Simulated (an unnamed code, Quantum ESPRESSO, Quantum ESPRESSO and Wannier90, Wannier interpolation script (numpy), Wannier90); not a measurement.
## SnSb: intrinsic spin Hall effect

Aim: the intrinsic spin Hall conductivity of SnSb and its change with filling.

Calculated with Quantum ESPRESSO and Wannier90; PBE, plane waves, spinors with spin–orbit coupling; Wannier interpolation.

## 1. Set-up

The structure is trigonal, space group R3m (No. 160). The conventional cell has a = 5.091 Å, b = 5.091 Å, c = 10.127 Å, α = 90.00°, β = 90.00°, γ = 120.00°. Sn has 4 Sb at 2.90 to 2.98 Å nearest. Nearest to Sb lie 4 Sn at 2.90 to 2.98 Å. Farther neighbours are not listed.

The cell is taken from the Materials Project. The cell comes from a database of computed structures and need not be a phase that has been made.

## 2. The state with spin–orbit coupling

A spin Hall current needs spin–orbit coupling here, so the states are spinors from the start. The run fixes the density and the energy scale for the windows of the Wannier step.

scf.in

```
&control
  calculation = 'scf', prefix = 'w', outdir = './tmp', pseudo_dir = './pseudo'
/
&system
  ibrav = 0, nat = 2, ntyp = 2
  ecutwfc = 68
  occupations = 'smearing', smearing = 'fd', degauss = 0.003675
  nbnd = 39
  noncolin = .true., lspinorb = .true.
/
&electrons
  conv_thr = 1e-09, mixing_beta = 0.4, mixing_mode = 'plain', electron_maxstep = 100
/
CELL_PARAMETERS angstrom
 2.54560564 1.46970610 3.37576557
 -2.54560564 1.46970610 3.37576557
 0.00000000 -2.93941221 3.37576557
ATOMIC_SPECIES
 Sn 1.0 Sn.upf
 Sb 1.0 Sb.upf
ATOMIC_POSITIONS crystal
 Sn 0.35674000 0.35674000 0.35674000
 Sb 0.64326000 0.64326000 0.64326000
K_POINTS automatic
 5 5 5 0 0 0
```

On the command line:

```
$ OMP_NUM_THREADS=1 mpirun -n 4 pw.x -nk 4 -in scf.in > scf.out
```

The log of the run:

```text
[excerpt: banner, timings and solver notes left out]
Program PWSCF v.7.5 starts
     bravais-lattice index     =            0
     lattice parameter (alat)  =       8.4587  a.u.
     unit-cell volume          =     511.3777 (a.u.)^3
     number of atoms/cell      =            2
     number of atomic types    =            2
     number of electrons       =        29.00
     number of Kohn-Sham states=           39
     kinetic-energy cutoff     =      68.0000  Ry
     charge density cutoff     =     272.0000  Ry
     scf convergence threshold =      1.0E-09
     mixing beta               =       0.4000
     number of iterations used =            8  plain     mixing
     Exchange-correlation= PBE
                           (   1   4   3   4   0   0   0)
     Non magnetic calculation with spin-orbit
     celldm(1)=   8.458701  celldm(2)=   0.000000  celldm(3)=   0.000000
     celldm(4)=   0.000000  celldm(5)=   0.000000  celldm(6)=   0.000000
     crystal axes: (cart. coord. in units of alat)
               a(1) = (   0.568704   0.328341   0.754167 )
               a(2) = (  -0.568704   0.328341   0.754167 )
               a(3) = (   0.000000  -0.656683   0.754167 )
     reciprocal axes: (cart. coord. in units 2 pi/alat)
               b(1) = (  0.879192  0.507602  0.441989 )
               b(2) = ( -0.879192  0.507602  0.441989 )
               b(3) = (  0.000000 -1.015203  0.441989 )
     PseudoPot. # 1 for Sn read from file:
     ./pseudo/Sn.upf
     Pseudo is Norm-conserving + core correction, Zval = 14.0
     Generated using ONCVPSP code by D. R. Hamann
     PseudoPot. # 2 for Sb read from file:
     ./pseudo/Sb.upf
     Pseudo is Norm-conserving + core correction, Zval = 15.0
     Generated using ONCVPSP code by D. R. Hamann
     atomic species   valence    mass     pseudopotential
     Sn               14.00     1.00000     Sn( 1.00)
     Sb               15.00     1.00000     Sb( 1.00)
      6 Sym. Ops. (no inversion) found
   Cartesian axes
     site n.     atom                  positions (alat units)
         1        Sn     tau(   1) = (  -0.0000000  -0.0000000   0.8071245  )
         2        Sb     tau(   2) = (   0.0000000  -0.0000000   1.4553761  )
     number of k points=    19  Fermi-Dirac smearing, width (Ry)=  0.0037
                       cart. coord. in units 2pi/alat
        k(    1) = (   0.0000000   0.0000000   0.0000000), wk =   0.0080000
        k(    2) = (   0.0000000  -0.2030407   0.0883978), wk =   0.0480000
[... cut ...]
   -21.2565 -21.2564 -15.0304 -15.0262 -15.0090 -15.0056 -14.0010 -13.9948
   -13.9751 -13.9715 -13.9705 -13.9681  -2.3329  -2.3216   0.0559   0.1018
     3.6281   3.7270   4.6067   4.6623   7.8513   7.9640   9.7927   9.9485
    10.2744  10.4048  11.7268  11.7593  13.1755  13.3112  14.1331
          k = 0.5275 0.3046-0.2652 (  4828 PWs)   bands (ev):
   -22.5316 -22.5316 -22.4969 -22.4969 -21.2998 -21.2998 -21.2652 -21.2652
   -21.2558 -21.2558 -15.0284 -15.0284 -15.0091 -15.0060 -13.9989 -13.9979
   -13.9754 -13.9722 -13.9689 -13.9684  -1.9430  -1.9281  -0.2001  -0.1605
     3.8729   3.9583   4.0917   4.1111   6.5295   6.5594   9.8950  10.1396
    10.5402  10.7602  11.7885  11.7905  14.0316  14.1323  15.1617
          k =-0.0000-0.0000 0.5304 (  4864 PWs)   bands (ev):
   -22.5321 -22.5320 -22.4973 -22.4973 -21.3001 -21.3001 -21.2652 -21.2651
   -21.2563 -21.2563 -15.0296 -15.0288 -15.0087 -15.0087 -13.9995 -13.9995
   -13.9761 -13.9761 -13.9687 -13.9678  -2.4519  -2.4519   1.1095   1.1095
     4.5411   4.5411   4.7136   4.7136   4.9719   4.9730   8.9164   8.9164
     9.1606   9.1617  11.3355  11.3355  13.3109  13.3109  14.8737
          k =-0.0000 0.8122 0.1768 (  4868 PWs)   bands (ev):
   -22.5321 -22.5321 -22.4975 -22.4974 -21.3001 -21.3001 -21.2653 -21.2653
   -21.2564 -21.2563 -15.0290 -15.0287 -15.0097 -15.0071 -13.9992 -13.9987
   -13.9769 -13.9744 -13.9681 -13.9680  -2.0712  -2.0616   0.3615   0.4042
     3.5705   3.6688   4.4895   4.5107   6.0929   6.1452   8.9552   8.9667
     9.7316   9.7322  11.8461  11.8486  14.2065  14.2479  14.6989
     the Fermi energy is     7.2652 ev
!    total energy              =    -339.36819667 Ry
     estimated scf accuracy    <          1.6E-10 Ry
     smearing contrib. (-TS)   =      -0.00084224 Ry
     internal energy E=F+TS    =    -339.36735444 Ry
     The total energy is F=E-TS. E is the sum of the following terms:
     one-electron contribution =    -167.51593806 Ry
     hartree contribution      =      97.64093378 Ry
     xc contribution           =     -89.41344523 Ry
     ewald contribution        =    -180.07890493 Ry
     convergence has been achieved in   9 iterations
     XML data file, charge density, pseudopotentials, collected wavefunctions
     Called by init_run:
     Called by electrons:
     Called by c_bands:
     Called by *egterg:
     Called by h_psi:
                                        0.00s GPU  (     230 calls)
     General routines
     Parallel routines
=------------------------------------------------------------------------------=
   JOB DONE.
=------------------------------------------------------------------------------=
=------------------------------------------------------------------------------=
   JOB DONE.
=------------------------------------------------------------------------------=
```

The job ended after 37 s (4 MPI ranks of Arm Neoverse V1, shared host; 2.5 min of CPU time).

Numbers from this step:

```yaml
fermi_energy: 7.265 eV
```

The run, held to time reversal, converged; its Fermi energy lies at 7.27 eV on this program's zero.

## 3. States along a path

A path that lies mostly off the mesh serves as the test of the interpolation.

bands.in

```
&control
  calculation = 'bands', prefix = 'w', outdir = './tmp', pseudo_dir = './pseudo', verbosity = 'low'
/
&system
  ibrav = 0, nat = 2, ntyp = 2
  ecutwfc = 68
  occupations = 'smearing', smearing = 'fd', degauss = 0.003675
  nbnd = 39
  noncolin = .true., lspinorb = .true.
/
&electrons
  conv_thr = 1e-09, mixing_beta = 0.4, mixing_mode = 'plain', electron_maxstep = 100, diago_full_acc = .true.
/
CELL_PARAMETERS angstrom
 2.54560564 1.46970610 3.37576557
 -2.54560564 1.46970610 3.37576557
 0.00000000 -2.93941221 3.37576557
ATOMIC_SPECIES
 Sn 1.0 Sn.upf
 Sb 1.0 Sb.upf
ATOMIC_POSITIONS crystal
 Sn 0.35674000 0.35674000 0.35674000
 Sb 0.64326000 0.64326000 0.64326000
K_POINTS crystal_b
6
 0.00000000 0.00000000 0.00000000 10
 0.50000000 0.50000000 0.50000000 10
 0.70696881 0.29303119 0.50000000 10
 0.50000000 -0.29303119 0.29303119 10
 0.50000000 -0.00000000 -0.00000000 10
 0.00000000 0.00000000 0.00000000 10
```

On the command line:

```
$ OMP_NUM_THREADS=1 mpirun -n 4 pw.x -nk 4 -in bands.in > bands.out
```

The log of the run:

```text
[excerpt: banner, timings and solver notes left out]
[banner, memory and clock lines left out]
     bravais-lattice index     =            0
     lattice parameter (alat)  =       8.4587  a.u.
     unit-cell volume          =     511.3777 (a.u.)^3
     number of atoms/cell      =            2
     number of atomic types    =            2
     number of electrons       =        29.00
     number of Kohn-Sham states=           39
     kinetic-energy cutoff     =      68.0000  Ry
     charge density cutoff     =     272.0000  Ry
     Exchange-correlation= PBE
[...]
8.7675   8.7722   9.7747   9.8132  12.3156  12.3168  14.1587
          k = 0.0000 0.0000 0.0000 (  4835 PWs)   bands (ev):
   -22.5322 -22.5322 -22.4980 -22.4980 -21.3001 -21.3001 -21.2665 -21.2665
   -21.2572 -21.2572 -15.0301 -15.0301 -15.0076 -15.0076 -14.0001 -14.0001
   -13.9738 -13.9738 -13.9706 -13.9706  -3.8648  -3.8648   3.6817   3.6817
     5.5047   5.5047   6.0267   6.0267   6.9389   6.9389   8.3474   8.3474
     8.6998   8.6998   9.8030   9.8030  12.2436  12.2436  14.3980
     XML data file, pseudopotentials, collected wavefunctions
                                        0.00s GPU  (     790 calls)
                                        0.00s GPU  (     790 calls)
```

Elapsed: 79 s, on 4 MPI ranks.

## 4. Non-self-consistent run

This interface needs every point of a uniform mesh, without symmetry, and many empty states for the outer window.

nscf.in

```
&control
  calculation = 'nscf', prefix = 'w', outdir = './tmp', pseudo_dir = './pseudo', verbosity = 'low'
/
&system
  ibrav = 0, nat = 2, ntyp = 2
  ecutwfc = 68
  occupations = 'smearing', smearing = 'fd', degauss = 0.003675
  nbnd = 46
  noncolin = .true., lspinorb = .true.
  nosym = .true., noinv = .true.
/
&electrons
  conv_thr = 1e-09, mixing_beta = 0.4, mixing_mode = 'plain', electron_maxstep = 100, diago_full_acc = .true.
/
CELL_PARAMETERS angstrom
 2.54560564 1.46970610 3.37576557
 -2.54560564 1.46970610 3.37576557
 0.00000000 -2.93941221 3.37576557
ATOMIC_SPECIES
 Sn 1.0 Sn.upf
 Sb 1.0 Sb.upf
ATOMIC_POSITIONS crystal
 Sn 0.35674000 0.35674000 0.35674000
 Sb 0.64326000 0.64326000 0.64326000
K_POINTS crystal
64
 0.0000000000 0.0000000000 0.0000000000 0.01562500
 0.0000000000 0.0000000000 0.2500000000 0.01562500
 0.0000000000 0.0000000000 0.5000000000 0.01562500
 ... (the rest of the uniform mesh)
```

On the command line:

```
$ OMP_NUM_THREADS=1 mpirun -n 4 pw.x -nk 4 -in nscf.in > nscf.out
```

The log of the run:

```text
[excerpt: banner, timings and solver notes left out]
[banner, memory and clock lines left out]
     bravais-lattice index     =            0
     lattice parameter (alat)  =       8.4587  a.u.
     unit-cell volume          =     511.3777 (a.u.)^3
     number of atoms/cell      =            2
     number of atomic types    =            2
     number of electrons       =        29.00
     number of Kohn-Sham states=           46
     kinetic-energy cutoff     =      68.0000  Ry
     charge density cutoff     =     272.0000  Ry
[...]
-21.2570 -21.2570 -15.0303 -15.0289 -15.0082 -15.0082 -13.9996 -13.9996
   -13.9737 -13.9737 -13.9715 -13.9700  -3.2323  -3.2323   2.3540   2.3540
     4.8928   4.8928   5.3243   5.3264   5.6341   5.6341   9.0480   9.0480
     9.3517   9.3538  10.3189  10.3189  12.8072  12.8072  13.2803  13.2803
    13.3242  13.3246  17.1349  17.1349  19.3429  19.3429
     the Fermi energy is     7.0480 ev
     (compare with:     7.2652 eV, computed in scf)
     XML data file, pseudopotentials, collected wavefunctions
                                        0.00s GPU  (    1128 calls)
                                        0.00s GPU  (    1128 calls)
```

It took 2.3 min on 4 MPI ranks.

## 5. Overlaps, projections and spin matrices

Overlaps between neighbouring points give spreads and the position operator; the spin matrices serve the spin current.

pw2wan.in

```
&inputpp
  outdir = './tmp', prefix = 'w', seedname = 'w'
  write_mmn = .true., write_amn = .true., write_spn = .true., spn_formatted = .true.
/
```

On the command line:

```
$ OMP_NUM_THREADS=1 mpirun -n 4 pw2wannier90.x -in pw2wan.in > pw2wannier90.out
```

The log of the run:

```text
[excerpt: banner, timings and solver notes left out]
[banner, memory and clock lines left out]
     Reading nscf_save data
     ./tmp/w.save/
     IMPORTANT: XC functional enforced from input :
     Exchange-correlation= PBE
                           (   1   4   3   4   0   0   0)
     Any further DFT definition will be discarded
     Please, verify this is what you really want
     Reading collected, re-writing distributed wavefunctions
      Spin CASE ( non-collinear )
  Wannier mode is: standalone
  -----------------
  *** Reading nnkp
  -----------------
[...]
-0.000000   -0.000000    0.807124  1  1  1    1.000000
[... cut ...]
  *** Compute  A projections
  Number of local k points =       64
  AMN calculated
  ---------------
  *** Compute  M
  ---------------
  Number of local k points =       64
  MMN calculated
  ------------------
  *** Compute  Spin
  ------------------
  Number of local k points =       64
  SPIN calculated
  *** Orbital terms are not computed
  *** SHC terms are not computed
  ----------------
  *** Write bands
  ----------------
  *** Plot info is not printed
  *** Parity info is not printed
  ------------
  *** Stop pp
  ------------
     Internal routines:
     Internal routines:
```

It took 21 s on 4 MPI ranks.

## 6. Wannier90

The subspace is chosen for smoothness across the zone with the frozen states kept; with no localisation steps the functions are the projections of the trial orbitals on that subspace.

w.win

```
num_wann = 16
num_bands = 26
exclude_bands = 1-20
dis_win_max = 15.18
dis_froz_max = 9.7
dis_num_iter = 100
dis_conv_tol = 1e-7
dis_mix_ratio = 0.8
num_iter = 0
conv_tol = 1e-6
conv_window = 4
num_print_cycles = 50
guiding_centres = true
spinors = true
spn_formatted = true
write_u_matrices = true
begin projections
f=0.356740,0.356740,0.356740:s;p
f=0.643260,0.643260,0.643260:s;p
end projections
begin unit_cell_cart
ang
 2.54560564 1.46970610 3.37576557
 -2.54560564 1.46970610 3.37576557
 0.00000000 -2.93941221 3.37576557
end unit_cell_cart
begin atoms_frac
Sn 0.35674000 0.35674000 0.35674000
Sb 0.64326000 0.64326000 0.64326000
end atoms_frac
mp_grid = 4 4 4
begin kpoints
 0.0000000000 0.0000000000 0.0000000000
 0.0000000000 0.0000000000 0.2500000000
 0.0000000000 0.0000000000 0.5000000000
 ... (the rest of the uniform mesh)
end kpoints
```

On the command line:

```
$ OMP_NUM_THREADS=1 mpirun -n 4 wannier90.x w > wannier90.out
```

The log of the run:

```text
[excerpt: banners, tables of k-points and intermediate centres left out]
                                    SYSTEM
                                    ------
                              Lattice Vectors (Ang)
                    a_1     2.545606   1.469706   3.375766
                    a_2    -2.545606   1.469706   3.375766
                    a_3     0.000000  -2.939412   3.375766
                   Unit Cell Volume:      75.77835  (Ang^3)
                        Reciprocal-Space Vectors (Ang^-1)
                    b_1     1.234124   0.712522   0.620421
                    b_2    -1.234124   0.712522   0.620421
                    b_3     0.000000  -1.425043   0.620421
 *----------------------------------------------------------------------------*
 |   Site       Fractional Coordinate          Cartesian Coordinate (Ang)     |
 +----------------------------------------------------------------------------+
 | sn   1   0.35674   0.35674   0.35674   |   -0.00000  -0.00000   3.61281    |
 | sb   1   0.64326   0.64326   0.64326   |    0.00000  -0.00000   6.51448    |
 *----------------------------------------------------------------------------*
                                ------------
                                K-POINT GRID
                                ------------
             Grid size =  4 x  4 x  4      Total points =   64
 *---------------------------------- MAIN ------------------------------------*
 |  Number of Wannier Functions               :                16             |
 |  Number of Objective Wannier Functions     :                16             |
 |  Number of input Bloch states              :                26             |
[... cut ...]
                   ------------------------------------------
 +---------------------------------------------------------------------+<-- DIS
 |  Iter     Omega_I(i-1)      Omega_I(i)      Delta (frac.)    Time   |<-- DIS
 +---------------------------------------------------------------------+<-- DIS
[... further iterations ...]
             <<<      Delta < 1.000E-07  over  3 iterations     >>>
             <<< Disentanglement convergence criteria satisfied >>>
        Final Omega_I    30.21779807 (Ang^2)
 +----------------------------------------------------------------------------+
 Writing checkpoint file w.chk... done
 *------------------------------- WANNIERISE ---------------------------------*
[... further iterations ...]
 | Iter  Delta Spread     RMS Gradient      Spread (Ang^2)  |<-- CONV
 +--------------------------------------------------------------------+<-- CONV
 Initial State
      0     0.443E+02     0.0000000000       44.2987021386  <-- CONV
 Final State
  WF centre and spread    1  (  0.000000, -0.000000,  3.623080 )     1.89298030
  WF centre and spread    2  ( -0.000000,  0.000000,  3.623080 )     1.89298030
  WF centre and spread    3  (  0.000000,  0.000000,  3.283774 )     3.45168174
  WF centre and spread    4  (  0.000000,  0.000000,  3.283774 )     3.45168173
  WF centre and spread    5  ( -0.000000,  0.164679,  3.699629 )     3.28782820
  WF centre and spread    6  ( -0.000000,  0.164679,  3.699629 )     3.28782820
  WF centre and spread    7  ( -0.000000, -0.170819,  3.699623 )     3.28786793
  WF centre and spread    8  (  0.000000, -0.170819,  3.699623 )     3.28786793
  WF centre and spread    9  (  0.000000,  0.000000,  6.508403 )     1.63750536
  WF centre and spread   10  (  0.000000,  0.000000,  6.508403 )     1.63750536
  WF centre and spread   11  (  0.000000, -0.000000,  6.791173 )     2.95177994
  WF centre and spread   12  ( -0.000000, -0.000000,  6.791173 )     2.95177994
  WF centre and spread   13  ( -0.000000, -0.134211,  6.440803 )     2.81980637
  WF centre and spread   14  (  0.000000, -0.134211,  6.440803 )     2.81980637
  WF centre and spread   15  ( -0.000000,  0.138863,  6.440794 )     2.81990123
  WF centre and spread   16  ( -0.000000,  0.138863,  6.440794 )     2.81990123
  Sum of centres and spreads ( -0.000000, -0.002978, 80.974556 )    44.29870214
         Spreads (Ang^2)       Omega I      =    30.217798069
        ================       Omega D      =     0.264602644
                               Omega OD     =    13.816301426
    Final Spread (Ang^2)       Omega Total  =    44.298702139
 Writing checkpoint file w.chk... done
 *---------------------------------------------------------------------------*
 |                               PLOTTING                                    |
 *---------------------------------------------------------------------------*
 All done: wannier90 exiting
```

Numbers from this step:

* gauge-invariant spread: 30.22 Å²
* diagonal spread: 0.2646 Å²
* off-diagonal spread: 13.82 Å²
* total spread: 44.30 Å²

(Part 1 of 2 ends here.)

[Logs and program files are shortened in this print: banners, set-up blocks, solver, clock and traceback lines can be left out without a mark of their own.]

[Logs are printed without paths, hosts, clocks, repeated set-up lines and the standing remarks that a program may print on its own settings, such as how far it seeks lower states.]

[Hosts, paths, dates, database ids (printed as entryN), source tags and the programs' standing remarks are cut or masked in the printed files.]

[Where a cell is said to come from a database of computed structures, the database is the Materials Project.]

[Lattice constants of own cells that a recipe calls measured were typed without a cited source.]
